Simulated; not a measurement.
# Magnetic anisotropy field and zone-centre spin-wave gap of CrSiTe₃ from a computed anisotropy energy

CrSiTe₃ is a layered ferromagnetic semiconductor. In a single layer with fully isotropic spins, long-wavelength spin waves would destroy magnetic order at any finite temperature. An easy axis prevents this by giving the spin waves a gap. How large are the anisotropy constant, the anisotropy field and this gap, and does the energy follow sin²θ between the axis and the plane?

The energies come from a density-functional calculation with the PBEsol functional. Spin-orbit coupling was added to the states of a collinear run by the force theorem. The starting structure was taken from the Materials Project.

| quantity | symbol | value | unit | origin |
| --- | --- | --- | --- | --- |
| energy per cell with the magnetisation in the basal plane (azimuth 30° from Cartesian x) less that along the main axis | ΔE_90 | 0.5993 | meV | computed [1] |
| spin moment per cell | M | 6.000 | μB | computed [2] |
| cell volume | V | 293.2 | Å³ | from the cell |
| energy in the basal plane at azimuth 50°, which shows the in-plane anisotropy | ΔE_90' | 0.5993 | meV | computed [1] |

[1] Computed: unnamed code, PBEsol, k mesh 6×6×6, smearing 0.05 eV, spin-orbit coupling by the force theorem (second variation).

[2] Computed: unnamed code, PBEsol, k mesh 6×6×6, smearing 0.05 eV.

Constants: e = 1.6022×10⁻¹⁹ C; μ_B = 9.2740×10⁻²⁴ J/T; μ_0 = 1.2566×10⁻⁶ N/A²; μ_B = 5.7884×10⁻⁵ eV/T; 4.1357 meV per THz.

## A student's solution (contains a mistake)

The energy is lower along the main axis, so this is the easy axis. I take E = K sin²θ per volume, with θ measured from it. Between axis and plane the energy changes by K, so

K = ΔE₉₀/V = (0.5993×10⁻³ × 1.6022×10⁻¹⁹ J)/(293.2×10⁻³⁰ m³)

K = (9.602×10⁻²³ J)/(2.932×10⁻²⁸ m³) = 0.3275 MJ/m³

The saturation magnetisation is

M_s = Mμ_B/V = (6.000 × 9.2740×10⁻²⁴ J/T)/(293.2×10⁻³⁰ m³) = 0.1898 MA/m

A field B across the axis exerts the torque M_s B cos θ. The anisotropy resists with K sin θ cos θ. At saturation sin θ = 1, so

B_K = K/M_s = 0.3275/0.1898 = 1.73 T

The spin-wave gap then follows as gμ_B B_K.

## Tutor's comments: the torque and the area under the curve

K and M_s are right; the anisotropy field is not. The torque is the derivative of the energy, and the derivative of K sin²θ is 2K sin θ cos θ. The factor 2 has been lost.

The magnetisation curve would have shown it. With the field across the axis, the magnetisation along the field rises in a straight line and reaches M_s at B_K. The area under that line, M_s B_K/2, is the work needed to turn the moment into the plane, and must equal K. The student's field gives only K/2.

## From spin-orbit coupling to the gap

To second order in spin-orbit coupling, the energy is quadratic in the direction cosines of the moment. The threefold axis makes this quadratic form the same in all directions of the basal plane, which leaves

E(θ) = K sin²θ

apart from a constant. Higher orders, neglected here, add K₂ sin⁴θ and, in a trigonal crystal, a term in sin³θ cos θ cos 3φ, with the azimuth φ counted from a suitable direction.

With a field across the axis, the energy density is

E = K sin²θ − M_s B sin θ

It is least at sin θ = M_s B/2K, which reaches 1 at

B_K = 2K/M_s

For small tilts from the easy axis the anisotropy energy is Kθ². A field B along the axis would cost M_s Bθ²/2, so the anisotropy acts like a field B_K along the axis. When all spins precess together, isotropic exchange costs nothing, and the quantum of precession is

Δ = gμ_B B_K

With g = 2 this equals 4ΔE₉₀/M, where M is counted in Bohr magnetons. The volume has cancelled.

## The numbers again

At 45°, sin²θ = 1/2, so the energy per cell should be

ΔE₄₅ = ΔE₉₀/2 = 0.5993/2 = 0.2997 meV

The anisotropy field, with J/m³ divided by A/m giving tesla, is

B_K = 2 × 0.3275/0.1898 = 3.45 T

For scale, the demagnetising field of a thin plate magnetised along its normal is

μ₀M_s = 1.2566×10⁻⁶ × 0.1898×10⁶ = 0.239 T

The gap is

Δ = 2 × 5.7884×10⁻⁵ eV/T × 10³ meV/eV × 3.45 T = 0.399 meV

As a resonance frequency at zero field, without shape effects, this is

ν = Δ/h = 0.399/4.1357 × 10³ = 96.5 GHz

| quantity | by hand | reference | unit | hand value less reference |
| --- | --- | --- | --- | --- |
| energy per cell at 45° from the main axis, azimuth 30° | 0.2997 | 0.2993 (a) | meV | +4.0×10⁻⁴ (+0.1 %) |
| energy per cell at 45° from the main axis, azimuth 60° | 0.2997 | 0.2991 (a) | meV | +6.0×10⁻⁴ (+0.2 %) |
| energy per cell, basal plane less main axis | 0.5993 | 0.5878 (b) | meV | +0.012 (+2.0 %) |
| zone-centre spin-wave gap | 0.399 | 0.075 (c) | meV | +0.324 (factor 5.3) |

(a) Full calculation, as in [1].

(b) Second calculation, same functional: the same with tetrahedron integration in place of smearing.

(c) Measured: "Magnetic Correlations in the Quasi-2D Semiconducting Ferromagnet CrSiTe$_3$" (2015, arXiv:1503.08199); 1.5 K; cold triple-axis inelastic neutron scattering; five coaligned single crystals; gap extrapolated to the zone center from a quadratic dispersion fit, not directly resolved; stated uncertainty 32 %.

## The sin² law holds

The 45° references are direct calculations at the same level, and they agree with half the basal-plane energy to 0.2 % or better. The two basal-plane energies, at azimuths 30° and 50°, are equal to all printed digits, as symmetry requires up to fourth order in the direction cosines. It is the agreement at 45° that shows the fourth-order terms to be weak in this calculation. The tiny remainder at 45° does not fix K₂, because the trigonal term contributes there too.

This tests the angular law, not the size of ΔE₉₀, which both sides share.

## The gap is too large

The measured gap comes from inelastic neutron scattering at 1.5 K (arXiv:1503.08199). It was not resolved directly, but extrapolated to the zone centre from a quadratic fit to the dispersion. The estimate exceeds it by a factor of 5.3, far outside the stated uncertainty of 32 %.

**Quantum spin.** Each of the two Cr ions in the cell carries 3 μ_B, so S = 3/2. If the anisotropy is a single-ion term −DS_z², and the computed energy is read as DS² per ion, lowering S_z from S to S − 1 costs D(2S − 1), where the classical estimate gives 2DS. The ratio is 2/3, which would lower the gap by a third. Anisotropy of the exchange between ions would not carry this factor.

**Dipolar fields.** The computed energies contain only the spin-orbit part. In a thin plate magnetised along its normal, the dipole interaction favours the plane and lowers the gap. In a neutron experiment the shift also depends on the domains and on the direction of the wavevector. Its scale is μ₀M_s, roughly 7 % of B_K.

These two corrections, with the measured gap taken at the top of its stated range, still leave a factor of two or more. The remainder must lie in the computed ΔE₉₀, in the extrapolation, or in both. Changing from smearing to tetrahedron integration moves ΔE₉₀ by only 2.0 %, so the smearing is not to blame. A plausible but unproved cause is the functional: PBEsol tends to make the Cr–Te bonds too covalent, which affects the contribution of tellurium's strong spin-orbit coupling.

A low-temperature magnetisation curve with the field in the plane, corrected for sample shape, would help to decide. Saturation near the calculated B_K would cast doubt on the extrapolated gap; saturation at a much lower field would point to ΔE₉₀. The student's lost factor would have halved the gap and moved it towards the measurement, but for no physical reason.

## What limits the accuracy

The limiting input is ΔE₉₀, a small difference between large energies. K, B_K and Δ are all proportional to it. For a magnet with heavy ligands, an error of a factor of two at this level of theory would not be surprising, and it would pass unchanged into all three. The volume, from a cell relaxed by density-functional theory, may be off by several per cent, because common functionals describe the spacing of weakly bound layers poorly. At fixed ΔE₉₀ this affects K but not B_K or Δ.

The calculation thus supports an easy main axis and the sin² law, but its gap of 0.399 meV should not be used as a prediction of the measured one.

Run time: 2.1 min on 8 threads of Arm Neoverse V2, shared host (SCF and magnetic anisotropy, from a saved state, PBEsol, spin-polarised, CrSiTe3, 10 atoms, k-mesh 6×6×6, cutoff 420 eV). The earlier runs whose files it reads are not counted.
